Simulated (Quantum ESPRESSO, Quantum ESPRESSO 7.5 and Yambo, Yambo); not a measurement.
# SiC (P6_3mc): a self-consistent loop beyond G0W0, cycle by cycle

Wanted: G0W0 and self-consistent gaps of SiC (P6_3mc).

Calculated with Quantum ESPRESSO 7.5 and Yambo 5.3.0; PBE and many-body steps on it, plane waves.

**Experimental background.**

- Gap 3.26 eV: band gap at cryogenic temperature; bulk crystal (literature value) (quoted in “Silicon carbide diodes for neutron detection”, 2020, arxiv:2009.14696).

- Gap 3.285 eV: band gap at low temperature, quoted from earlier experiments; bulk crystal (quoted in “Excitation properties of the divacancy in 4H-SiC”, 2018, arxiv:1804.01167).

- Gap 3.2 eV: experimental band gap quoted from earlier work; bulk crystal (quoted in “Local vibrational modes of Si vacancy spin qubits in SiC”, 2020, arxiv:2002.00067).

This is a report of a sequence of runs, with most program output left out.

### 1. Starting point

It takes space group P6_3mc (No. 186, hexagonal). Conventional cell: a = 3.076 Å, b = 3.076 Å, c = 10.071 Å, α = 90.00°, β = 90.00°, γ = 120.00°. Nearest to Si lie 4 C at 1.88 to 1.89 Å. Nearest to C lie 4 Si at 1.88 to 1.89 Å. Nearest to C lie 4 Si at 1.88 to 1.89 Å. Farther neighbours are not listed.

The cell and positions are those that the Materials Project relaxed with its own functionals (PBE, PBE+U or r2SCAN), kept fixed.

### 2. Empty states on the mesh, 3×3×2 mesh, 203 bands

This step: Quantum ESPRESSO 7.5; DFT, PBE, plane waves, norm-conserving pseudopotentials.

The sums over transitions need many empty states on a uniform mesh; this step solves for them.

File pw.in:

```
&control
  calculation = 'nscf'
  prefix = 'x'
  outdir = 'o'
  pseudo_dir = 'pseudo'
/
&system
  ibrav = 0
  nat = 8
  ntyp = 2
  ecutwfc = 74.0
  nbnd = 203
  force_symmorphic = .true.
/
&electrons
  conv_thr = 1e-9
  electron_maxstep = 80
  diago_full_acc = .true.
  diago_thr_init = 5e-6
/
ATOMIC_SPECIES
  Si 28.085 Si.upf
  C 12.011 C.upf
CELL_PARAMETERS angstrom
  3.0756941497 -0.0000000000 0.0000000000
  -1.5378470748 2.6636292679 0.0000000000
  0.0000000000 0.0000000000 10.0706464800
ATOMIC_POSITIONS crystal
  Si 0.6666666667 0.3333333333 0.9378419800
  Si 0.3333333333 0.6666666667 0.4378419800
  Si 0.0000000000 0.0000000000 0.6878943800
  Si 0.0000000000 0.0000000000 0.1878943800
  C 0.6666666667 0.3333333333 0.7498025900
  C 0.3333333333 0.6666666667 0.2498025900
  C 0.0000000000 0.0000000000 0.5004600500
  C 0.0000000000 0.0000000000 0.0004600500
K_POINTS automatic
  3 3 2 0 0 0
```

Launch:

```
$ OMP_NUM_THREADS=1 mpirun -n 4 pw.x -nk 4 -in pw.in > pw.out
```

Run time: 24 s. Hardware: 4 MPI ranks of Arm Neoverse V1, shared host; peak memory 0.64 GiB.

This step gave:

```
gap                                                           : 3.011 eV
k of the valence top                                          : 0, 0, 0
k of the conduction bottom                                    : 0, 0.3333, 0
least direct gap                                              : 3.856 eV
k points computed                                             : 6
lowest point of the top converged band, above the valence top : 82.2029 eV
```

On this mesh the gap is 3.011 eV.

The density comes from a self-consistent run that is not shown.

### 3. Conversion and set-up

This step: Yambo 5.3.0; conversion and set-up on PBE, plane waves, norm-conserving pseudopotentials.

The states are converted to the many-body program's format and the q mesh is built.

Launch:

```
$ (cd o/x.save; p2y > p2y.log; mv SAVE ../..); yambo > setup.log
```

### 4. G0W0

G0W0 replaces the xc potential by the self-energy, built once from these orbitals. Only a window of levels is corrected, while the sums run over the empty bands that the input names.

This step: G0W0 on PBE, plane waves, norm-conserving pseudopotentials.

File gw1.in:

```
HF_and_locXC
gw0
dyson
ppa
em1d
rim_cut
RandQpts= 1000000
RandGvec= 1 RL
EXXRLvcs= 74 Ry
VXCRLvcs= 296 Ry
Chimod= "HARTREE"
% BndsRnXp
 1 | 203 |
%
NGsBlkXp= 12 Ry
% LongDrXp
 1 | 1 | 1 |
%
% GbndRnge
 1 | 203 |
%
DysSolver= "n"
ExtendOut
PPAPntXp= 27.21138 eV
% QPkrange
 1 | 6 | 7 | 24 |
%
```

Launch:

```
$ OMP_NUM_THREADS=1 mpirun -n 4 yambo -F gw1.in -J gw1 -C gw1 > gw1.log
```

This step gave:

```yaml
g0w0_gap_on_the_mesh: 3.756 eV
starting_gap_on_the_mesh: 3.011 eV
k_of_the_valence_top: 0, 0, 0
k_of_the_conduction_bottom: 0, 0.3333, 0
least_direct_g0w0_gap_on_the_computed_points: 4.736 eV
z_at_the_valence_top: 0.7956
z_at_the_conduction_bottom: 0.8149
```

The gap on the mesh goes from 3.01 eV to 3.76 eV, a correction of +0.74 eV.

### 5. evGW0, cycle 1

This step: evGW0 on PBE, plane waves, norm-conserving pseudopotentials.

gw2.in, as its differences from gw1.in of step 4:

```diff
@@ -27 +27,2 @@
 %
+GfnQPdb= "E < ./gw1/ndb.QP"
```

Launch:

```
$ OMP_NUM_THREADS=1 mpirun -n 4 yambo -F gw2.in -J gw2,gw1_W -C gw2 > gw2.log
```

Numbers from this step:

| Quantity | Value |
| --- | --- |
| quasiparticle gap on the mesh | 3.854 eV |
| gap of the density functional on the mesh | 3.011 eV |
| k of the valence top | 0, 0, 0 |
| k of the conduction bottom | 0, 0.3333, 0 |
| least direct quasiparticle gap on the computed points | 4.859 eV |
| Z at the valence top | 0.7999 |
| Z at the conduction bottom | 0.8239 |

Against G0W0 in Yambo (3×3×2 mesh, 203 bands, screening to 163.3 eV, Godby-Needs plasmon pole), the gap moves by +0.098 eV.

The program's own table gives 3.974 eV, which is too large where the input levels are shifted: this version takes Σc at the unshifted level E₀, yet steps from the shifted one. The value above is the Newton step from E₀, E₀ + Z(Σc + Σx − Vxc), rebuilt from the printed columns.

### 6. evGW0, cycle 2

The corrected levels of the last cycle go back in.

gw3.in, as its differences from gw2.in of step 5:

```diff
@@ -27,2 +27,2 @@
 %
-GfnQPdb= "E < ./gw1/ndb.QP"
+GfnQPdb= "E < ./gw2_fix/ndb.QP"
```

Launch:

```
$ OMP_NUM_THREADS=1 mpirun -n 4 yambo -F gw3.in -J gw3,gw1_W -C gw3 > gw3.log
```

This step gave:

| Item | Value |
| --- | --- |
| quasiparticle gap on the mesh | 3.868 eV |
| gap of the density functional on the mesh | 3.011 eV |
| k of the valence top | 0, 0, 0 |
| k of the conduction bottom | 0, 0.3333, 0 |
| least direct quasiparticle gap on the computed points | 4.877 eV |

Against the cycle before, the gap moves by +0.014 eV.

The program's own table gives 4.005 eV, which is too large where the input levels are shifted: this version takes Σc at the unshifted level E₀, yet steps from the shifted one. The value above is the Newton step from E₀, E₀ + Z(Σc + Σx − Vxc), rebuilt from the printed columns.

### 7. evGW0, cycle 3

gw4.in, as its differences from gw3.in of step 6:

```diff
@@ -27,2 +27,2 @@
 %
-GfnQPdb= "E < ./gw2_fix/ndb.QP"
+GfnQPdb= "E < ./gw3_fix/ndb.QP"
```

Launch:

```
$ OMP_NUM_THREADS=1 mpirun -n 4 yambo -F gw4.in -J gw4,gw1_W -C gw4 > gw4.log
```

This step gave:

| Quantity | Value |
| --- | --- |
| quasiparticle gap on the mesh | 3.871 eV |
| gap of the density functional on the mesh | 3.011 eV |
| k of the valence top | 0, 0, 0 |
| k of the conduction bottom | 0, 0.3333, 0 |
| least direct quasiparticle gap on the computed points | 4.880 eV |

Against the cycle before, the gap moves by +0.002 eV.

The program's own table gives 4.010 eV, which is too large where the input levels are shifted: this version takes Σc at the unshifted level E₀, yet steps from the shifted one. The value above is the Newton step from E₀, E₀ + Z(Σc + Σx − Vxc), rebuilt from the printed columns.

### 8. evGW, cycle 1

This step: evGW on PBE, plane waves, norm-conserving pseudopotentials.

gw5.in, as its differences from gw4.in of step 7:

```diff
@@ -27,2 +27,3 @@
 %
-GfnQPdb= "E < ./gw3_fix/ndb.QP"
+GfnQPdb= "E < ./gw1/ndb.QP"
+XfnQPdb= "E < ./gw1/ndb.QP"
```

Launch:

```
$ OMP_NUM_THREADS=1 mpirun -n 4 yambo -F gw5.in -J gw5 -C gw5 > gw5.log
```

Numbers from this step:

| Quantity | Value |
| --- | --- |
| quasiparticle gap on the mesh | 4.003 eV |
| gap of the density functional on the mesh | 3.011 eV |
| k of the valence top | 0, 0, 0 |
| k of the conduction bottom | 0, 0.3333, 0 |
| least direct quasiparticle gap on the computed points | 5.023 eV |

Against G0W0 in Yambo (3×3×2 mesh, 203 bands, screening to 163.3 eV, Godby-Needs plasmon pole), the gap moves by +0.247 eV.

The program's own table gives 4.116 eV, which is too large where the input levels are shifted: this version takes Σc at the unshifted level E₀, yet steps from the shifted one. The value above is the Newton step from E₀, E₀ + Z(Σc + Σx − Vxc), rebuilt from the printed columns.

### 9. evGW, cycle 2

gw6.in, as its differences from gw5.in of step 8:

```diff
@@ -27,3 +27,3 @@
 %
-GfnQPdb= "E < ./gw1/ndb.QP"
-XfnQPdb= "E < ./gw1/ndb.QP"
+GfnQPdb= "E < ./gw5_fix/ndb.QP"
+XfnQPdb= "E < ./gw5_fix/ndb.QP"
```

Launch:

```
$ OMP_NUM_THREADS=1 mpirun -n 4 yambo -F gw6.in -J gw6 -C gw6 > gw6.log
```

Numbers from this step:

- quasiparticle gap on the mesh: 4.079 eV
- gap of the density functional on the mesh: 3.011 eV
- k of the valence top: 0, 0, 0
- k of the conduction bottom: 0, 0.3333, 0
- least direct quasiparticle gap on the computed points: 5.111 eV

Against the cycle before, the gap moves by +0.076 eV.

The program's own table gives 4.227 eV, which is too large where the input levels are shifted: this version takes Σc at the unshifted level E₀, yet steps from the shifted one. The value above is the Newton step from E₀, E₀ + Z(Σc + Σx − Vxc), rebuilt from the printed columns.

### 10. evGW, cycle 3

gw7.in, as its differences from gw6.in of step 9:

```diff
@@ -27,3 +27,3 @@
 %
-GfnQPdb= "E < ./gw5_fix/ndb.QP"
-XfnQPdb= "E < ./gw5_fix/ndb.QP"
+GfnQPdb= "E < ./gw6_fix/ndb.QP"
+XfnQPdb= "E < ./gw6_fix/ndb.QP"
```

Launch:

```
$ OMP_NUM_THREADS=1 mpirun -n 4 yambo -F gw7.in -J gw7 -C gw7 > gw7.log
```

This step gave:

| Property | Result |
| --- | --- |
| quasiparticle gap on the mesh | 4.102 eV |
| gap of the density functional on the mesh | 3.011 eV |
| k of the valence top | 0, 0, 0 |
| k of the conduction bottom | 0, 0.3333, 0 |
| least direct quasiparticle gap on the computed points | 5.137 eV |

Against the cycle before, the gap moves by +0.023 eV.

The program's own table gives 4.260 eV, which is too large where the input levels are shifted: this version takes Σc at the unshifted level E₀, yet steps from the shifted one. The value above is the Newton step from E₀, E₀ + Z(Σc + Σx − Vxc), rebuilt from the printed columns.

### 11. evGW, cycle 4

gw8.in, as its differences from gw7.in of step 10:

```diff
@@ -27,3 +27,3 @@
 %
-GfnQPdb= "E < ./gw6_fix/ndb.QP"
-XfnQPdb= "E < ./gw6_fix/ndb.QP"
+GfnQPdb= "E < ./gw7_fix/ndb.QP"
+XfnQPdb= "E < ./gw7_fix/ndb.QP"
```

Launch:

```
$ OMP_NUM_THREADS=1 mpirun -n 4 yambo -F gw8.in -J gw8 -C gw8 > gw8.log
```

Numbers from this step:

| Quantity | Value |
| --- | --- |
| quasiparticle gap on the mesh | 4.108 eV |
| gap of the density functional on the mesh | 3.011 eV |
| k of the valence top | 0, 0, 0 |
| k of the conduction bottom | 0, 0.3333, 0 |
| least direct quasiparticle gap on the computed points | 5.144 eV |

Against the cycle before, the gap moves by +0.007 eV.

The program's own table gives 4.270 eV, which is too large where the input levels are shifted: this version takes Σc at the unshifted level E₀, yet steps from the shifted one. The value above is the Newton step from E₀, E₀ + Z(Σc + Σx − Vxc), rebuilt from the printed columns.

### 12. Side by side

| run | mesh | bands | screening cutoff (eV) | DFT gap (eV) | gap on the mesh (eV) | direct (eV) |
| --- | --- | --- | --- | --- | --- | --- |
| G0W0 | 3×3×2 | 203 | 163.3 | 3.011 | 3.756 | 4.736 |
| evGW0, cycle 1 | 3×3×2 | 203 | 163.3 | 3.011 | 3.854 | 4.859 |
| evGW0, cycle 2 | 3×3×2 | 203 | 163.3 | 3.011 | 3.868 | 4.877 |
| evGW0, cycle 3 | 3×3×2 | 203 | 163.3 | 3.011 | 3.871 | 4.880 |
| evGW, cycle 1 | 3×3×2 | 203 | 163.3 | 3.011 | 4.003 | 5.023 |
| evGW, cycle 2 | 3×3×2 | 203 | 163.3 | 3.011 | 4.079 | 5.111 |
| evGW, cycle 3 | 3×3×2 | 203 | 163.3 | 3.011 | 4.102 | 5.137 |
| evGW, cycle 4 | 3×3×2 | 203 | 163.3 | 3.011 | 4.108 | 5.144 |

### 13. Summary of results

```yaml
g0w0: 3.756 eV
evgw0_cycle_1: 3.854 eV
evgw0_cycle_2: 3.868 eV
evgw0_cycle_3: 3.871 eV
evgw_cycle_1: 4.003 eV
evgw_cycle_2: 4.079 eV
evgw_cycle_3: 4.102 eV
evgw_cycle_4: 4.108 eV
known_limits: not at the basis limit; coarse k mesh
```

What this shows: evGW0 ends at 3.87 eV, +0.11 eV from G0W0, after 3 cycles; the last moved the gap by 0.002 eV. evGW ends at 4.11 eV, +0.35 eV from G0W0, after 4 cycles; the last moved the gap by 0.007 eV. Against experiment, by evGW, cycle 4: the gap of 4.11 eV lies +0.85 eV from the measured 3.26 eV (kind not stated, quoted 2020); the gap of 4.11 eV lies +0.82 eV from the measured 3.285 eV (kind not stated, quoted 2018); the gap of 4.11 eV lies +0.91 eV from the measured 3.2 eV (kind not stated, quoted 2020). These are gaps on the mesh, at modest bands and cutoff. The calculation has static nuclei and no excitons; a measured gap holds zero-point and thermal motion, which mostly lowers it. Bands and cutoff are finite, so the gap is not at the basis limit. The miss can reach some tenths of an eV and take either sign; the mesh is an error of its own. A denser mesh or path gives a starting gap of 2.23 eV: the GW mesh misses a band edge, so its gaps are not the fundamental one. The 3×3×2 mesh is coarse for this cell, which bears on the long-range parts of exchange and screening.

[Paths, hosts, dates, memory and timing lines, banners, echoed tables and standing remarks are left out of the program output.]

[Logs are printed without paths, hosts, clocks, repeated set-up lines and the standing remarks that a program may print on its own settings, such as how far it seeks lower states.]

[Runs of the session that timed out or met a known fault of the program may be left out.]

[Hosts, paths, dates, database ids (printed as entryN), source tags and the programs' standing remarks are cut or masked in the printed files.]
